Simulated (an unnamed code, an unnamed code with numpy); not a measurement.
# SrAlGeH: hot electrons and the phonons, part 2 of 4

Wanted: frequencies and pressure of SrAlGeH with hot electrons and cold ions. The cell was relaxed beforehand at this level; its volume lies 7.6 % under that of the starting entry.

unnamed code; DFT LDA, scalar-relativistic, plane waves, PAW.

So far. Step 3 (Ground state, smearing width 0.05 eV, width 0.05 eV): At this level the gap is 0.52 eV on the k-mesh of the self-consistent run, which can miss the band edges. The relaxed cell has a = 4.190, c = 4.757 Å (conventional setting).

**5. Ground state, smearing width 0.2 eV, width 0.2 eV**

The geometry of step 3 again, with the smearing width changed.

File input.yaml:

```yaml
crystal:
  lattice:
    - [4.1897043297, 0.0, 0.0]
    - [-2.0948521649, 3.6283903839, 0.0]
    - [0.0, 0.0, 4.7566291021]
  atoms:
    - { symbol: Sr, position: [0.3333333333, 0.6666666667, 0.0065525213] }
    - { symbol: Al, position: [0.0, 0.0, 0.4635924765] }
    - { symbol: Ge, position: [0.6666666667, 0.3333333333, 0.5627097488] }
    - { symbol: H, position: [0.0, 0.0, 0.0963432534] }
kpoints:
  mp_grid: { grid: [9, 9, 8] }
hamiltonian:
  xc: lda
scf:
  occupations: { method: fermi_dirac, width: 0.2 }
  n_extra_bands: 10
output:
  forces: true
  stress: true
  eigenvalues: true
  populations: true
```

On the command line:

```
$ dft run input.yaml --threads 4 --pin off --max-ram 8192MiB --backend cpu --events-out ev --progress --plain --runs-dir out
```

Numbers of over 12 decimals in the logs are rounded to 6 here.

What it wrote:

```text
[...]
Crystal: 4 atoms, lattice volume = 72.310 Å³
Basis set: ecut = 420 eV, 1401 PW (Γ)
Bands: 24, of which v1, the nominal top of the filled ones, is band 14 counted from 1 (13 counted from 0)
Symmetry: 6 space group operations
[...]
k-points: 81 of 648 (time reversal used)
[...]
k-point 2: bands = [... 10 lower, 2.6996, 7.4159, 7.5501, 7.5501, 9.7872, 10.3572, 10.3572, 11.6694, ... 6 higher]
  k-point 80: bands = [... 10 lower, 1.9823, 4.1092, 5.1029, 6.8068, 10.4206, 12.1603, 13.3503, 13.3527, ... 6 higher]
--- Löwdin populations: 4 sites ---
  site symbol       q [e]
     0     Sr      8.2496
     1     Al      3.1089
     2     Ge     15.0147
     3      H      1.3321
  spilling = 0.010524 (of n_electrons = 28.000000)
[key lines of the parts left out:]
SCF converged after 7 iterations
Free energy (F): -8190.868490 eV
Fermi energy:    8.368490 eV
P = ⅓ Tr σ = 0.0411 GPa (0.411 kbar)
```

Elapsed: 3.5 s, on 4 threads of Arm Neoverse V2, shared host; peak memory 0.47 GiB; 13 s of CPU time.

Against step 3 (now smearing width 0.2 eV and width 0.2 eV), the free energy moves by -1.5 meV an atom and the gap on the ground-state mesh goes from 0.52 to 0.53 eV.

**6. Phonons, smearing width 0.2 eV, width 0.2 eV**

The geometry of step 4 again, with the smearing width changed.

input.yaml: that of step 5 with these lines changed.

```diff
@@ -18,5 +18,4 @@
 output:
-  forces: true
-  stress: true
   eigenvalues: true
-  populations: true
+phonons:
+  method: dfpt
```

What it wrote:

```text
[...]
Crystal: 4 atoms, lattice volume = 72.310 Å³
Basis set: ecut = 420 eV, 1401 PW (Γ), exchange–correlation on 60×60×64 points (8 copies of the dense FFT grid, shifted against one another)
Bands: 24, of which v1, the nominal top of the filled ones, is band 14 counted from 1 (13 counted from 0)
Symmetry: 6 space group operations
k-points: 185 of 648 (irreducible under 2 space group operations, time reversal used)
[...]
k-point 1: bands = [... 10 lower, 3.2720, 6.9232, 7.3964, 7.3964, 9.5466, 10.8882, 10.8882, 12.3825, ... 6 higher]
  k-point 2: bands = [... 10 lower, 2.6996, 7.4159, 7.5501, 7.5501, 9.7872, 10.3572, 10.3572, 11.6694, ... 6 higher]
  k-point 184: bands = [... 10 lower, 2.5187, 4.0814, 5.6412, 6.7160, 10.9236, 11.5160, 12.2228, 12.3855, ... 6 higher]
[...]
ASR residual: 2.189e-4 → 0.000e0 eV/Å²; symmetrization residual: 2.162e-6 eV/Å²
  ASR residual per site (eV/Å²): 2.19e-4 1.97e-6 1.39e-5 6.42e-6
[...]
[key lines of the parts left out:]
SCF converged after 10 iterations
Free energy (F): -8190.868492 eV
Fermi energy:    8.368473 eV
```

Wall time 48 s (4 threads); peak memory 1 GiB.

Against step 4 (now smearing width 0.2 eV and width 0.2 eV), the free energy moves by -1.5 meV an atom and the gap on the ground-state mesh goes from 0.52 to 0.53 eV.

**7. Ground state, smearing width 0.5 eV, width 0.5 eV**

The geometry of step 5 again, with the smearing width changed.

input.yaml: that of step 6 with these lines changed.

```diff
@@ -15,7 +15,8 @@
 scf:
-  occupations: { method: fermi_dirac, width: 0.2 }
+  occupations: { method: fermi_dirac, width: 0.5 }
   n_extra_bands: 10
 output:
+  forces: true
+  stress: true
   eigenvalues: true
-phonons:
-  method: dfpt
+  populations: true
```

What it wrote:

```text
[...]
Crystal: 4 atoms, lattice volume = 72.310 Å³
Basis set: ecut = 420 eV, 1401 PW (Γ)
Bands: 24, of which v1, the nominal top of the filled ones, is band 14 counted from 1 (13 counted from 0)
Symmetry: 6 space group operations
[...]
k-points: 81 of 648 (time reversal used)
[...]
k-point 2: bands = [... 10 lower, 2.6793, 7.3864, 7.5314, 7.5314, 9.7831, 10.3691, 10.3691, 11.6713, ... 6 higher]
  k-point 80: bands = [... 10 lower, 1.9811, 4.1091, 5.1048, 6.7606, 10.4219, 12.1686, 13.3521, 13.3759, ... 6 higher]
--- Löwdin populations: 4 sites ---
  site symbol       q [e]
     0     Sr      8.2510
     1     Al      3.1410
     2     Ge     14.9558
     3      H      1.3226
  spilling = 0.011770 (of n_electrons = 28.000000)
[key lines of the parts left out:]
SCF converged after 8 iterations
Free energy (F): -8191.064911 eV
Fermi energy:    8.456054 eV
P = ⅓ Tr σ = 0.8080 GPa (8.080 kbar)
```

The job ended after 3.6 s (4 threads; peak memory 0.48 GiB).

Against step 5 (now smearing width 0.5 eV and width 0.5 eV), the free energy moves by -49.1 meV an atom, the gap on the ground-state mesh goes from 0.53 to 0.57 eV, the pressure goes from 0.04 to 0.81 GPa and the direct gap on the ground-state mesh goes from 1.37 eV to 1.41 eV. The largest force, 0.12 eV/Å, shows that the atoms would still move at this level, mesh and basis.

**8. Phonons, smearing width 0.5 eV, width 0.5 eV**

The geometry of step 6 again, with the smearing width changed.

input.yaml: that of step 7 with these lines changed.

```diff
@@ -18,5 +18,4 @@
 output:
-  forces: true
-  stress: true
   eigenvalues: true
-  populations: true
+phonons:
+  method: dfpt
```

What it wrote:

```text
[...]
Crystal: 4 atoms, lattice volume = 72.310 Å³
Basis set: ecut = 420 eV, 1401 PW (Γ), exchange–correlation on 60×60×64 points (8 copies of the dense FFT grid, shifted against one another)
Bands: 24, of which v1, the nominal top of the filled ones, is band 14 counted from 1 (13 counted from 0)
Symmetry: 6 space group operations
k-points: 185 of 648 (irreducible under 2 space group operations, time reversal used)
[...]
k-point 1: bands = [... 10 lower, 3.2509, 6.8962, 7.3787, 7.3787, 9.5421, 10.8982, 10.8982, 12.3869, ... 6 higher]
  k-point 2: bands = [... 10 lower, 2.6793, 7.3865, 7.5315, 7.5315, 9.7831, 10.3691, 10.3691, 11.6713, ... 6 higher]
  k-point 184: bands = [... 10 lower, 2.5052, 4.0819, 5.6396, 6.6756, 10.9258, 11.5217, 12.2289, 12.3941, ... 6 higher]
[...]
ASR residual: 1.037e-3 → 0.000e0 eV/Å²; symmetrization residual: 2.267e-6 eV/Å²
  ASR residual per site (eV/Å²): 1.04e-3 1.57e-5 4.74e-5 4.50e-5
[...]
[key lines of the parts left out:]
SCF converged after 11 iterations
Free energy (F): -8191.064912 eV
Fermi energy:    8.456075 eV
```

The job ended after 57 s (4 threads; peak memory 1.1 GiB; 3.6 min of CPU time).

Against step 6 (now smearing width 0.5 eV and width 0.5 eV), the free energy moves by -49.1 meV an atom, the gap on the ground-state mesh goes from 0.53 to 0.57 eV and the direct gap on the ground-state mesh goes from 1.37 eV to 1.41 eV.

**9. Self-consistent run, smearing width 0.9 eV, width 0.9 eV**

The geometry of step 7 again, with the smearing width changed.

input.yaml: that of step 8 with these lines changed.

```diff
@@ -15,7 +15,8 @@
 scf:
-  occupations: { method: fermi_dirac, width: 0.5 }
+  occupations: { method: fermi_dirac, width: 0.9 }
   n_extra_bands: 10
 output:
+  forces: true
+  stress: true
   eigenvalues: true
-phonons:
-  method: dfpt
+  populations: true
```

What it wrote:

```text
[...]
Crystal: 4 atoms, lattice volume = 72.310 Å³
Basis set: ecut = 420 eV, 1401 PW (Γ)
Bands: 24, of which v1, the nominal top of the filled ones, is band 14 counted from 1 (13 counted from 0)
Symmetry: 6 space group operations
[...]
k-points: 81 of 648 (time reversal used)
[...]
k-point 2: bands = [... 10 lower, 2.6636, 7.3283, 7.4542, 7.4542, 9.7439, 10.3832, 10.3832, 11.7076, ... 6 higher]
  k-point 80: bands = [... 10 lower, 1.9640, 4.1078, 5.0601, 6.6839, 10.4379, 12.1986, 13.3303, 13.4736, ... 6 higher]
--- Löwdin populations: 4 sites ---
  site symbol       q [e]
     0     Sr      8.2587
     1     Al      3.1724
     2     Ge     14.8170
     3      H      1.3026
  spilling = 0.016045 (of n_electrons = 28.000000)
[key lines of the parts left out:]
SCF converged after 8 iterations
Free energy (F): -8192.049110 eV
Fermi energy:    8.406160 eV
P = ⅓ Tr σ = 3.3353 GPa (33.353 kbar)
```

Run time: 3.5 s. Hardware: 4 threads; peak memory 0.48 GiB.

Against step 7 (now smearing width 0.9 eV and width 0.9 eV), the free energy moves by -246.0 meV an atom, the gap on the ground-state mesh goes from 0.57 to 0.63 eV, the pressure goes from 0.81 to 3.34 GPa and the direct gap on the ground-state mesh goes from 1.41 eV to 1.47 eV. At 3.3 GPa the cell is away from the equilibrium volume of this level: left free, it would expand.

**10. The series**

This step: DFT LDA, scalar-relativistic, plane waves, PAW (unnamed code with numpy post-processing).

At the cell of the ground state; adiabatic phonons, no LO-TO term. Series, by row:

```csv
Fermi-Dirac width x as an electron temperature (eV),electron temperature (K),pressure change (GPa),gap between the band sets (eV),Fermi level - valence top (eV),largest force component (eV/Å),highest Γ mode (cm⁻¹),lowest optical Γ mode (cm⁻¹),lowest mode off Γ (cm⁻¹)
0.05,580,-0.003,0.5188,0.1983,0.0013,1219,124.9,-
0.2,2321,0.039,0.5254,0.1657,0.0169,1217,124.3,-
0.5,5802,0.806,0.5727,0.2909,0.1192,1202,122.8,-
0.9,10444,3.333,0.6343,0.3085,0.1591,-,-,-
```

Table of frequency by Fermi-Dirac width x as an electron temperature:

```csv
Fermi-Dirac width x as an electron temperature (eV),highest Γ mode (cm⁻¹),lowest optical Γ mode (cm⁻¹)
0.050,1219,125
0.200,1217,124
0.500,1202,123
0.900,-,-
```

(Part 2 of 4 ends here.)

[Launcher and loader lines and one remark on files are left out of these logs.]

[Logs are printed without paths, hosts, clocks, repeated set-up lines and the standing remarks that a program may print on its own settings, such as how far it seeks lower states.]

[Hosts, paths, dates, database ids (printed as entryN), source tags and the programs' standing remarks are cut or masked in the printed files.]
